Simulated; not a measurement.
# C (Fd-3m): Sb_C, q = +1, part 2 of 2

How does the lattice of C (Fd-3m) respond to Sb_C at charge +1, and which states lie at the filling edge? The model is a cell of 128 host atoms with 1 C taken out and 1 Sb put in.

Plane-wave PAW DFT, PBEsol; relaxation and single points of a defect supercell at fixed charge in a uniform background.

So far: The structure; Relaxing the atoms, PBEsol.

## Step 3: Single point on the relaxed structure

Level of this step: plane-wave PAW DFT, PBEsol; single point of a charged defect supercell on the structure relaxed with PBEsol; PAW set soft_1.

The relaxed structure is kept and the sampling changed to a 2×2×2 shifted mesh. This run also reports how far each state near the gap is spread.

The sampling is now a 2×2×2 shifted mesh.

File qp1.point/input.yaml:

```yaml
crystal:
  checkpoint: "../qp1.relax.run"
  host: checkpoint
total_charge: 1
basis:
  ecutwfc: 420
  xc_grid: 2
hamiltonian:
  xc: pbesol
  pseudopotentials: { kind: paw, paw: { folder: soft_1 }, xc_functional: pbe }
kpoints:
  mp_grid: { grid: [2, 2, 2], shift: [0.5, 0.5, 0.5] }
scf:
  occupations: { method: fermi_dirac, width: 0.01 }
  max_iter: 60
output:
  forces: true
  eigenvalues: true
  charged_corrections:
    epsilon: 5.87
    static_epsilon: 5.87
    defect_position: [0.5, 0.5, 0.5]
  eigenstates: { localisation: true }
  populations: true
  band_densities: [{ bands: [v1, v1] }, { bands: [c1, c1] }]
  write_density: true
  write_potential: true
  volumetric_format: npy
checkpoint:
  read: "../qp1.relax.run"
  write: "../qp1.point.run"
  compress: false
  write_wavefunctions: false
  write_every: 100000
```

Launch:

```bash
dft run input.yaml --threads 4 --pin off --max-ram 7536MiB --backend cpu --events-out ev --progress --plain --runs-dir out
```

Numbers of over 12 decimals in the logs are rounded to 6 here.

Log:

```text
[...]
crystal.checkpoint: the structure is that of <dir>, a `relax` run, at its step 6: its result, under pbesol at a charge of 1 e; 128 atoms read, 0 with a starting moment; crystal.structure_sha256 for this input is
[...]
Crystal: 128 atoms, lattice volume = 718.100 Å³
Basis set: ecut = 420 eV, 14163 PW (Γ), exchange–correlation on 144×144×144 points (8 copies of the dense FFT grid, shifted against one another)
Bands: 389, of which v1, the nominal top of the filled ones, is band 261 counted from 1 (260 counted from 0)
Symmetry: 1 space group operations
[...]
k-points: 4 of 8 (time reversal used)
[...]
SCF iter   6: F=-37736.547558 eV  HF=-37736.547558 eV  |F-HF|=5.70e-9  |Δ(HF+E_count)|=   5.84e-9  Δρ=2.14e-6  dr2=2.08e-8  ethr=1.92e-11  ⟨swp⟩=14.8  Hψ=10130  notcnv=0
SCF 1 converged in 6 iterations: F = -37736.547558 eV  dr2 = 2.08e-8
[...]
SCF converged after 6 iterations
Free energy (F): -37736.547558 eV
[...]
Internal energy: -37736.547558 eV  (E = F + TS)
E sigma→0 (E₀):  -37736.547558 eV
Fermi energy:    15.949738 eV
[...]
--- Forces (eV/Å), atoms counted from 1 ---
  atom   1  C      0.03321224     0.03331070     0.03323309
  atom   2  C     -0.03551895    -0.03402052    -0.03499567
  [... 51 atoms left out ...]
  atom  54  C      0.10575642    -0.05564424    -0.05349506
  [... 6 atoms left out ...]
  atom  61  C     -0.01479902     0.07205609     0.07156431
  [... 16 atoms left out ...]
  atom  78  C     -0.06541475     0.09834985    -0.04918757
  [... 4 atoms left out ...]
  atom  83  C      0.01133418     0.01385558     0.03856573
  atom  84  C     -0.05670916    -0.04830578     0.10730780
  atom  85  Sb     0.02781757     0.01877776     0.01849307
  atom  86  C     -0.06777876    -0.06591755    -0.07484665
  [... 4 atoms left out ...]
  atom  91  C      0.07124465     0.07151774    -0.00835113
  [... 1 atom left out ...]
  atom  93  C      0.04557133    -0.04885509     0.04340692
  [... 21 atoms left out ...]
  atom 115  C      0.07395163     0.08086124    -0.00741431
  [... 13 atoms left out ...]
  max |Σ_I F_I| component: 3.98e-5 eV/Å
--- Charged-cell corrections in eV (Makov–Payne, q = +1.000 e, ε = 5.870) ---
[...]
E_corr1          = +0.395605  (monopole, q²α_M/2εL)
[...]
--- Band table (eV) ---
[...]
[... further k-points left out ...]
--- Löwdin populations: 128 sites ---
  site symbol       q [e]
     0      C      3.9822
     1      C      3.9826
  [... 51 atoms left out ...]
    53      C      4.2660
  [... 6 atoms left out ...]
    60      C      3.9927
  [... 16 atoms left out ...]
    77      C      4.2660
  [... 4 atoms left out ...]
    82      C      3.9926
    83      C      4.2660
    84     Sb     13.1650
    85      C      4.2633
  [... 4 atoms left out ...]
    90      C      3.9928
  [... 1 atom left out ...]
    92      C      3.9931
  [... 21 atoms left out ...]
   114      C      3.9928
  [... 13 atoms left out ...]
  spilling = 0.003281 (of n_electrons = 522.000000)
--- Band densities, each state counted as filled ---
  window                                       electrons  max residual (eV)  cut levels
  bands: [v1, v1]                               2.000000             3.1e-9           4
  bands: [c1, c1]                               2.000000             4.6e-4           0
```

Elapsed: 3.8 min, on 4 threads of AMD EPYC 7571, shared host; peak memory 4.9 GiB.

In the SCF lines HF is the Harris–Foulkes energy and dr2 the Hartree energy of the density residual, in eV; the loop may stop once dr2 is under the threshold and the program's other checks hold. Hψ counts applications of the Hamiltonian.

Under PBEsol at a 2×2×2 shifted mesh the largest force component on this structure is 0.11 eV/Å, so it isn't at rest in these settings.

States next to the filling edge at the first k-point, on the run's own zero (eigenstates.tsv). The participation number counts the atoms that a state is spread over, of 128; bands count from 0.

```
spin  band  energy (eV)  occupation  participation  largest share on  share
both   255       12.702        2.00           59.3               C86   0.08
both   256       12.926        2.00           57.1               C84   0.08
both   257       12.927        2.00           57.1               C78   0.07
both   258       13.321        2.00           98.1               C86   0.04
both   259       13.814        2.00          109.4               C54   0.03
both   260       13.815        2.00          109.4               C78   0.03
both   261       18.238        0.00           75.9              Sb85   0.06
both   262       18.312        0.00           97.5              Sb85   0.03
both   263       18.313        0.00           97.7              Sb85   0.03
both   264       18.432        0.00          117.7               C93   0.02
both   265       18.433        0.00          117.7               C87   0.02
```

Under PBEsol at the first k-point of a 2×2×2 shifted mesh, the highest filled state is spread over 109 of 128 atoms, and the lowest empty one, 4.42 eV above it, is spread over 76 of 128 atoms.

Löwdin populations of the atoms near the centre, and their excess over far atoms of the same element, which can also hold differences between inequivalent host sites (the log counts sites from 0):

```
atom  distance from the centre (Å)  electrons  excess
Sb85                          0.01     13.165       -
 C84                          1.86      4.266   0.283
 C54                          1.86      4.266   0.283
 C78                          1.87      4.266   0.283
 C86                          1.87      4.263   0.281
 C91                          2.59      3.993   0.010
C115                          2.59      3.993   0.010
 C83                          2.59      3.993   0.010
```

Smooth density of the highest filled band in the ac plane at fractional y = 0.500, through the centre, with atoms of C and Sb within 0.45 Å of it.

Values in units of 1e-2 Å⁻³, 13 rows by 16 columns, each cell a mean:
```
1.2 0.5 0.0 0.2 0.5 0.2 0.0 0.4 1.1 0.3 0.1 0.2 0.8 0.3 0.1 0.2
0.5 0.5 0.3 0.1 0.3 0.3 0.1 0.2 0.5 0.6 0.2 0.1 0.4 0.5 0.1 0.1
0.6 0.6 1.2 1.3 0.7 0.4 0.4 0.8 1.6 0.9 0.5 0.6 0.8 0.6 0.6 0.7
0.7 0.3 0.1 0.5 1.1 0.3 0.1 0.5 1.0 0.4 0.1 0.4 0.8 0.3 0.1 0.4
0.4 0.4 0.1 0.2 0.5 0.3 0.2 0.2 0.4 0.4 0.2 0.1 0.4 0.4 0.1 0.1
0.8 0.7 1.0 0.7 0.6 0.8 0.8 0.5 0.7 0.9 0.4 0.5 1.0 0.8 0.6 0.5
1.2 0.5 0.5 1.1 1.1 0.3 0.4 0.7 0.9 0.6 0.2 0.7 1.3 0.8 0.3 0.9
0.5 0.3 0.0 0.1 0.5 0.3 0.1 0.3 0.6 0.7 0.2 0.1 0.4 0.3 0.0 0.1
0.4 0.4 0.3 0.2 0.3 0.4 0.3 0.3 0.5 0.8 0.3 0.3 0.4 0.4 0.3 0.2
0.7 0.3 0.2 0.6 0.6 0.3 0.3 0.8 1.0 0.5 0.4 1.0 1.0 0.4 0.2 0.5
0.5 0.2 0.0 0.1 0.5 0.2 0.0 0.4 1.4 0.5 0.1 0.1 1.3 0.9 0.1 0.1
0.3 0.4 0.2 0.1 0.3 0.4 0.2 0.2 0.6 0.7 0.2 0.1 0.5 0.8 0.3 0.2
0.8 0.4 0.4 0.6 0.6 0.4 0.4 0.8 1.2 0.6 0.4 0.7 0.7 0.5 0.7 1.2
```
Columns run along a (10.1 Å), rows up along c (10.1 Å). Atoms in or near the plane, at fractional coordinates: C at (0.00, 0.00), C at (0.00, 0.25), C at (0.00, 0.50), C at (0.00, 0.75), C at (0.25, 0.00), C at (0.25, 0.25), C at (0.24, 0.50), C at (0.24, 0.76), C at (0.50, 0.00), C at (0.50, 0.24), Sb at (0.50, 0.50), C at (0.50, 0.76), C at (0.75, 0.00), C at (0.76, 0.24) and more.

Smooth density of the lowest empty band in the ac plane at fractional y = 0.500, through the centre, with atoms of C and Sb within 0.45 Å of it.

Values in units of 1e-2 Å⁻³, 13 rows by 16 columns, each cell a mean:
```
0.5 0.2 0.1 0.2 0.3 0.1 0.1 0.4 0.5 0.2 0.1 0.5 0.5 0.3 0.2 0.4
0.1 0.4 0.3 0.3 0.2 0.2 0.1 0.3 0.3 0.2 0.1 0.2 0.3 0.7 0.4 0.2
0.2 0.4 0.4 1.0 0.4 0.3 0.2 0.6 0.5 0.4 0.2 0.3 0.4 0.6 0.4 0.4
0.4 0.2 0.3 0.6 0.4 0.3 0.6 0.3 0.3 0.3 0.2 0.3 0.4 0.2 0.2 0.6
0.1 0.4 0.4 0.4 0.6 0.7 1.0 1.0 0.4 0.4 0.3 0.2 0.2 0.1 0.1 0.1
0.2 0.7 0.5 0.7 0.6 0.8 0.5 0.9 0.5 0.5 0.4 0.4 0.4 0.4 0.2 0.3
0.5 0.3 0.3 1.2 0.5 0.5 1.6 1.4 1.4 0.7 0.7 0.3 0.6 0.5 0.3 0.5
0.1 0.1 0.1 0.4 0.4 0.5 1.9 2.4 0.9 0.7 1.1 0.6 0.3 0.3 0.1 0.1
0.1 0.2 0.1 0.1 0.2 0.5 0.6 0.7 0.5 0.9 0.7 0.4 0.3 0.3 0.1 0.1
0.4 0.2 0.2 0.5 0.4 0.2 0.3 0.8 0.6 0.7 0.5 0.4 0.6 0.4 0.2 0.3
0.2 0.2 0.1 0.2 0.3 0.1 0.2 0.7 0.7 0.5 0.3 0.4 0.7 0.6 0.2 0.1
0.1 0.1 0.1 0.2 0.2 0.2 0.1 0.1 0.4 0.8 0.4 0.2 0.3 0.6 0.3 0.1
0.3 0.1 0.1 0.4 0.3 0.1 0.1 0.3 0.4 0.2 0.1 0.3 0.3 0.2 0.2 0.5
```
Columns run along a (10.1 Å), rows up along c (10.1 Å). Atoms in or near the plane, at fractional coordinates: C at (0.00, 0.00), C at (0.00, 0.25), C at (0.00, 0.50), C at (0.00, 0.75), C at (0.25, 0.00), C at (0.25, 0.25), C at (0.24, 0.50), C at (0.24, 0.76), C at (0.50, 0.00), C at (0.50, 0.24), Sb at (0.50, 0.50), C at (0.50, 0.76), C at (0.75, 0.00), C at (0.76, 0.24) and more.

Valence density in the ac plane at fractional y = 0.500, through the centre, with atoms of C and Sb within 0.45 Å of it. It is the smooth field of the valence electrons, not physical close to the nuclei.

Values in e/Å³, 13 rows by 16 columns, each cell a mean:
```
 2  1  0  1  1  1  0  1  2  1  0  1  2  1  0  1
 1  1  1  0  1  1  0  0  1  1  0  0  1  1  0  0
 1  1  1  1  1  1  1  1  2  1  1  1  1  1  1  1
 2  1  0  1  2  1  0  1  2  1  0  1  2  1  0  1
 1  1  0  0  1  1  0  0  1  1  0  0  1  1  0  0
 1  1  1  1  1  1  1  4  3  1  1  1  1  1  1  1
 2  1  1  1  2  1  1  6 10  2  1  1  2  1  1  1
 1  1  0  0  1  1  0  1  2  1  0  0  1  1  0  0
 1  1  1  1  1  1  1  1  1  1  1  1  1  1  1  1
 2  1  1  1  2  1  1  1  2  1  1  1  2  1  1  1
 1  1  0  1  1  1  0  1  1  1  0  1  1  1  0  1
 1  1  1  1  1  1  1  1  1  1  1  0  1  1  1  1
 2  1  1  2  2  1  1  2  2  1  1  2  2  1  1  2
```
Columns run along a (10.1 Å), rows up along c (10.1 Å). Atoms in or near the plane, at fractional coordinates: C at (0.00, 0.00), C at (0.00, 0.25), C at (0.00, 0.50), C at (0.00, 0.75), C at (0.25, 0.00), C at (0.25, 0.25), C at (0.24, 0.50), C at (0.24, 0.76), C at (0.50, 0.00), C at (0.50, 0.24), Sb at (0.50, 0.50), C at (0.50, 0.76), C at (0.75, 0.00), C at (0.76, 0.24) and more.

From the caveats of place-levels on the PBEsol run of this state at a 2×2×2 shifted mesh, each cut to its opening words:

- charge +1: how wide its charge is, is not read beside other atoms or cores, and a band state would take no correction

## Step 4: Outcome

| Quantity | Value |
| --- | --- |
| charge | +1 |
| total moment | none, the run has no spin polarisation |
| energy gained in the first finished relaxation of this state as set up | 26.32 eV, from the randomly displaced start |
| largest displacement from the ideal sites | 0.33 Å |
| neighbours of Sb85 | C 1.87, C 1.87, C 1.87, C 1.87, C 2.59, C 2.59, C 2.59, C 2.59, C 2.59, C 2.59, C 2.59, C 2.59, C 2.59, C 2.60 Å |
| move of Sb85 off its site | 0.00 Å |
| highest filled state at the first k-point | spread over 109 of 128 atoms |
| lowest empty state at the first k-point | 4.42 eV above it, spread over 76 of 128 atoms |

At charge +1 the cell relaxes by 26.32 eV from its start (a figure that depends in part on that start) in its first finished relaxation; after the last one (PBEsol) atoms stand up to 0.33 Å from the ideal sites; at the first k-point the highest filled state is spread over 109 of 128 atoms and the lowest empty one lies 4.42 eV above it. place-levels (PBEsol) holds charge +1 at 0 μB, and puts (+1/0) at 3.82 eV above the valence top, with a gap of 4.02 eV. The energy fell by 26.318 eV from the randomly displaced start; against the sites as typed, C86 ends farthest off, by 0.33 Å, once the mean shift is taken out. Against a neutral run at the same places, place-levels reads the difference in charge as wide (2.58 Å where it is widest against the cell, wide from 1.42 Å); the carrier so read can be that of either run. Limits: PBEsol makes the gap too small and tends to spread out bound carriers; spin–orbit coupling, which can matter with heavy atoms, is left out; force components of up to 0.11 eV/Å remain in a run at the final settings.

[Logs are printed without paths, hosts, clocks, repeated set-up lines and the standing remarks that a program may print on its own settings, such as how far it seeks lower states.]

[Hosts, paths, dates, database ids (printed as entryN), source tags and the programs' standing remarks are cut or masked in the printed files.]

[A defect's name tells the site on which it was built; relaxed atoms can leave that site.]

[For some hosts the program warned that the k-mesh of the response run may be too coarse for force constants and the static dielectric constant; such warnings are not shown here.]
